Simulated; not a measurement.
## hypothetical CoNi3N: parallel and opposed starts

A self-consistent run ends on one state, which hangs on the start. Several orders of hypothetical CoNi3N are therefore started and their energies compared.

Program: an electronic-structure code. Level of theory: PBE; plane-wave spin-polarised DFT, collinear, default PAW files, relaxation of atoms and cell. Results are calculated unless marked as measured.

This is a report of a sequence of runs, with most program output left out.

**1. Starting point**

The structure is cubic, space group Pm-3m (No. 221). Conventional cell: a = 3.643 Å, b = 3.643 Å, c = 3.643 Å, α = 90.00°, β = 90.00°, γ = 90.00°. Nearest to Ni lie 2 N at 1.82 Å. Co has 12 Ni at 2.58 Å nearest. N has 6 Ni at 1.82 Å nearest. invented: Fe3RhN (Pm-3m) with Ni for Fe, Co for Rh. Farther neighbours and most contacts between anions are not listed.

**2. Coarse relaxation**

Cell and atoms are relaxed together, until forces and stress fall under their thresholds.

input.yaml

```yaml
crystal:
  lattice:
    - [3.642675, 0.0, 0.0]
    - [0.0, 3.642675, 0.0]
    - [0.0, 0.0, 3.642675]
  atoms:
    - { symbol: Ni, position: [0.0, 0.5, 0.5], spin: 1.0 }
    - { symbol: Ni, position: [0.5, 0.5, 0.0], spin: 1.0 }
    - { symbol: Ni, position: [0.5, 0.0, 0.5], spin: 1.0 }
    - { symbol: Co, position: [0.0, 0.0, 0.0], spin: 2.0 }
    - { symbol: "N", position: [0.5, 0.5, 0.5] }
magnetization:
  spin_polarized: true
kpoints:
  mp_grid: { grid: [8, 8, 8] }
hamiltonian:
  xc: pbe
scf:
  occupations: { method: fermi_dirac, width: 0.05 }
  lower_state_search: "off"
relax:
  adjacent_minimum: "off"
  f_tol: 0.05
  max_steps: 40
  cell: { stress_tol: 0.5 }
```

Command:

```
$ dft run input.yaml --threads 2 --pin off --max-ram 5120MiB --backend cpu --events-out ev --progress --plain --runs-dir out
```

Elapsed: 25 s, on 2 threads of Arm Neoverse V2, shared host; peak memory 0.44 GiB; 48 s of CPU time.

Relaxation path:

| step | energy less that of the first step (eV) | largest force component (eV/Å) | pressure (GPa) | volume (Å³) |
| --- | --- | --- | --- | --- |
| 1 | 0.0000 | 0.0000 | 20.01 | 48.33 |
| 2 | -0.1612 | 0.0000 | 10.13 | 50.10 |
| 3 | -0.2244 | 0.0000 | 1.14 | 52.06 |
| 4 | -0.2249 | 0.0000 | 0.08 | 52.31 |
| 5* | -0.2355 | 0.0000 | 0.38 | 52.31 |

Relaxation steps marked * repeat the geometry before them on a plane-wave basis chosen anew for their cell, so energy and pressure can jump there.

The run keeps the 48 symmetry operations that it works with, so distortions that break them were not tested.

```csv
"conventional cell, symmetrised",before,after,change
a (Å),3.643,3.740,+2.7 %
b (Å),3.643,3.740,+2.7 %
c (Å),3.643,3.740,+2.7 %
volume (Å³/atom),9.67,10.46,+8.2 %
```

The relaxed structure:

```xyz
5
Lattice="3.7400 0.0000 0.0000 0.0000 3.7400 0.0000 0.0000 0.0000 3.7400" Properties=species:S:1:pos:R:3 pbc="T T T"
Ni    0.0000    1.8700    1.8700
Ni    1.8700    1.8700    0.0000
Ni    1.8700    0.0000    1.8700
Co    0.0000    0.0000    0.0000
N     1.8700    1.8700    1.8700
```

The relaxation ends with a pressure of 0.38 GPa.

**3. Relaxation**

This relaxation starts from the cell in which the run before ended, with a plane-wave basis chosen for that cell.

input.yaml, the sections that differ from step 2:

```yaml
crystal:
  lattice:
    - [3.74001546, 0.0, 0.0]
    - [0.0, 3.74001546, 0.0]
    - [0.0, 0.0, 3.74001546]
  atoms:
    - { symbol: Ni, position: [0.0, 0.5, 0.5], spin: 1.0 }
    - { symbol: Ni, position: [0.5, 0.5, 0.0], spin: 1.0 }
    - { symbol: Ni, position: [0.5, 0.0, 0.5], spin: 1.0 }
    - { symbol: Co, position: [0.0, 0.0, 0.0], spin: 2.0 }
    - { symbol: "N", position: [0.5, 0.5, 0.5] }
kpoints:
  mp_grid: { grid: [12, 12, 12] }
relax:
  adjacent_minimum: "off"
  f_tol: 0.01
  max_steps: 60
  cell: {}
# magnetization, hamiltonian, scf: as in step 2
```

Elapsed: 46 s, on 2 threads; peak memory 0.59 GiB; 91 s of CPU time.

Little changed from the start: no atom moved by 0.005 Å and no cell edge by 0.1 %.

**4. Run 1 (ferro ++++)**

A self-consistent run from these starting moments shows which magnetic state they lead to.

All moments start parallel, the simplest order.

input.yaml, the sections that differ from step 3:

```yaml
crystal:
  lattice:
    - [3.74242052, 0.0, 0.0]
    - [0.0, 3.74242052, 0.0]
    - [0.0, 0.0, 3.74242052]
  atoms:
    - { symbol: Ni, position: [0.0, 0.5, 0.5], spin: 1.0 }
    - { symbol: Ni, position: [0.5, 0.5, 0.0], spin: 1.0 }
    - { symbol: Ni, position: [0.5, 0.0, 0.5], spin: 1.0 }
    - { symbol: Co, position: [0.0, 0.0, 0.0], spin: 2.0 }
    - { symbol: "N", position: [0.5, 0.5, 0.5] }
checkpoint:
  write: ground.run
  compress: false
  write_wavefunctions: false
  write_every: 100000
# magnetization, kpoints, hamiltonian, scf: as in step 3
# relax: removed
```

The job ended after 19 s (2 threads; peak memory 0.55 GiB).

Site moment by atom:

| atom | site moment (μB) |
| --- | --- |
| Ni1 | 0.33 |
| Ni2 | 0.33 |
| Ni3 | 0.33 |
| Co4 | 1.99 |
| N5 | 0.03 |

The run ends ferromagnetic, with moments up to 1.99 μB.

**5. Start 2: antiferro q=(0,0,1/2) +−+−+−−+**

Wavevectors q are in fractions of the reciprocal vectors of the first cell as typed.

Opposed moments come next; the k mesh has the same density, so that energies compare.

The cell is doubled to 10 atoms to hold this order.

input.yaml, the sections that differ from step 4:

```yaml
crystal:
  lattice:
    - [3.74242052, 0.0, 0.0]
    - [0.0, 3.74242052, 0.0]
    - [0.0, 0.0, 7.48484104]
  atoms:
    - { symbol: Ni, position: [0.0, 0.5, 0.25], spin: 1.0 }
    - { symbol: Ni, position: [0.0, 0.5, 0.75], spin: -1.0 }
    - { symbol: Ni, position: [0.5, 0.5, 0.0], spin: 1.0 }
    - { symbol: Ni, position: [0.5, 0.5, 0.5], spin: -1.0 }
    - { symbol: Ni, position: [0.5, 0.0, 0.25], spin: 1.0 }
    - { symbol: Ni, position: [0.5, 0.0, 0.75], spin: -1.0 }
    - { symbol: Co, position: [0.0, 0.0, 0.0], spin: -2.0 }
    - { symbol: Co, position: [0.0, 0.0, 0.5], spin: 2.0 }
    - { symbol: "N", position: [0.5, 0.5, 0.25] }
    - { symbol: "N", position: [0.5, 0.5, 0.75] }
kpoints:
  mp_grid: { grid: [12, 12, 6] }
# magnetization, hamiltonian, scf, checkpoint: as in step 4
```

Wall time 2.1 min (2 threads); peak memory 1.4 GiB.

Site moment by atom:

```
atom  site moment (μB)
 Ni1              0.00
 Ni2              0.00
 Ni3             -0.18
 Ni4              0.18
 Ni5              0.00
 Ni6              0.00
 Co7             -1.98
 Co8              1.98
  N9              0.00
 N10              0.00
```

The run ends antiferromagnetic, with moments up to 1.98 μB; some typed moments turned over, 12.9 meV an atom above the first run in free energy.

**6. Order 3, typed as antiferro q=(0,0,1/2) +−+−−++−**

The density is converged from the given moments; the state reached depends on that start.

This order needs a doubled cell of 10 atoms.

input.yaml, the sections that differ from step 5:

```yaml
crystal:
  lattice:
    - [3.74242052, 0.0, 0.0]
    - [0.0, 3.74242052, 0.0]
    - [0.0, 0.0, 7.48484104]
  atoms:
    - { symbol: Ni, position: [0.0, 0.5, 0.25], spin: 1.0 }
    - { symbol: Ni, position: [0.0, 0.5, 0.75], spin: -1.0 }
    - { symbol: Ni, position: [0.5, 0.5, 0.0], spin: 1.0 }
    - { symbol: Ni, position: [0.5, 0.5, 0.5], spin: -1.0 }
    - { symbol: Ni, position: [0.5, 0.0, 0.25], spin: -1.0 }
    - { symbol: Ni, position: [0.5, 0.0, 0.75], spin: 1.0 }
    - { symbol: Co, position: [0.0, 0.0, 0.0], spin: 2.0 }
    - { symbol: Co, position: [0.0, 0.0, 0.5], spin: -2.0 }
    - { symbol: "N", position: [0.5, 0.5, 0.25] }
    - { symbol: "N", position: [0.5, 0.5, 0.75] }
# magnetization, kpoints, hamiltonian, scf, checkpoint: as in step 5
```

Run time: 2.3 min. Hardware: 2 threads; peak memory 1.4 GiB.

Site moment by atom:

```csv
atom,site moment (μB)
Ni1,0.00
Ni2,0.00
Ni3,0.18
Ni4,-0.18
Ni5,0.00
Ni6,0.00
Co7,1.98
Co8,-1.98
N9,0.00
N10,0.00
```

The run ends antiferromagnetic, with moments up to 1.98 μB; some typed moments fell under 0.15 μB, 12.9 meV an atom above the first run in free energy.

**7. Run 4 (antiferro q=(1/2,1/2,1/2) +−+−+−+−)**

This order needs a doubled cell of 10 atoms.

This run holds the same structure in another cell (a 3.742 → 7.485 Å, b 3.742 → 5.293 Å, c 7.485 → 5.293 Å, α 90.0 → 60.0°, β 90.0 → 45.0°, γ 90.0 → 45.0°).

input.yaml, the sections that differ from step 6:

```yaml
crystal:
  lattice:
    - [7.48484104, 0.0, 0.0]
    - [3.74242052, 3.74242052, 0.0]
    - [3.74242052, 0.0, 3.74242052]
  atoms:
    - { symbol: Ni, position: [0.5, 0.5, 0.5], spin: 1.0 }
    - { symbol: Ni, position: [0.0, 0.5, 0.5], spin: -1.0 }
    - { symbol: Ni, position: [0.0, 0.5, 0.0], spin: 1.0 }
    - { symbol: Ni, position: [0.5, 0.5, 0.0], spin: -1.0 }
    - { symbol: Ni, position: [0.0, 0.0, 0.5], spin: 1.0 }
    - { symbol: Ni, position: [0.5, 0.0, 0.5], spin: -1.0 }
    - { symbol: Co, position: [0.0, 0.0, 0.0], spin: 2.0 }
    - { symbol: Co, position: [0.5, 0.0, 0.0], spin: -2.0 }
    - { symbol: "N", position: [0.75, 0.5, 0.5] }
    - { symbol: "N", position: [0.25, 0.5, 0.5] }
kpoints:
  mp_grid: { grid: [6, 12, 12] }
# magnetization, hamiltonian, scf, checkpoint: as in step 6
```

Run time: 47 s. Hardware: 2 threads; peak memory 1.3 GiB.

The run ends antiferromagnetic, with moments up to 1.95 μB; some typed moments fell under 0.15 μB, 22.3 meV an atom above the first run in free energy.

**8. Ranking**

Lowest of the starts tried; no proof of the ground state; «order kept» is no where a typed moment turned over or fell under 0.15 μB. Ranking, by row:

```csv
typed order,final state,order kept,energy over the lowest (meV an atom),energy (meV a magnetic atom),largest moment (μB),net moment (μB a cell),atoms
ferro ++++,ferromagnetic,yes,0,0,1.993,2.959,5
"antiferro q=(0,0,1/2) +-+--++-",antiferromagnetic,no,12.88,16.1,1.978,0,10
"antiferro q=(0,0,1/2) +-+-+--+",antiferromagnetic,no,12.88,16.1,1.978,0,10
"antiferro q=(1/2,1/2,1/2) +-+-+-+-",antiferromagnetic,no,22.31,27.88,1.952,0,10
```

**9. Outcome**

* lowest state found: ferromagnetic (typed ferro ++++)
* largest site moment in that state: 1.99 μB
* net moment a cell in that state: 2.96 μB
* next state: antiferromagnetic, 16.1 meV a magnetic atom higher

What this shows: Of the runs that finished, the ferromagnetic state from the start «ferro ++++» lies lowest, with moments up to 1.99 μB, 16 meV a magnetic atom below the next, an antiferromagnetic state. 3 of 4 starts lost or turned typed moments, so their energies belong to the state reached, not the one typed. Over both relaxations the volume changed by +8.4 %. The shortest Co–Co distance went from 3.64 to 3.74 Å.

To bear in mind: Only free energies at a smearing of 0.05 eV are compared; with states at the Fermi level the differences shift at zero width. Only the starts of this study were tried, which is no proof of the ground state: further patterns and wavevectors are not in the ranking. The program's own search for lower states was off in the run that this rests on. The compound is invented; its stability against other structures was not tested.

[Logs and program files are shortened in this print: banners, set-up blocks, solver, clock and traceback lines can be left out without a mark of their own.]

[Logs are printed without paths, hosts, clocks, repeated set-up lines and the standing remarks that a program may print on its own settings, such as how far it seeks lower states.]

[Hosts, paths, dates, database ids (printed as entryN), source tags and the programs' standing remarks are cut or masked in the printed files.]

[Where a cell is said to come from a database of computed structures, the database is the Materials Project.]
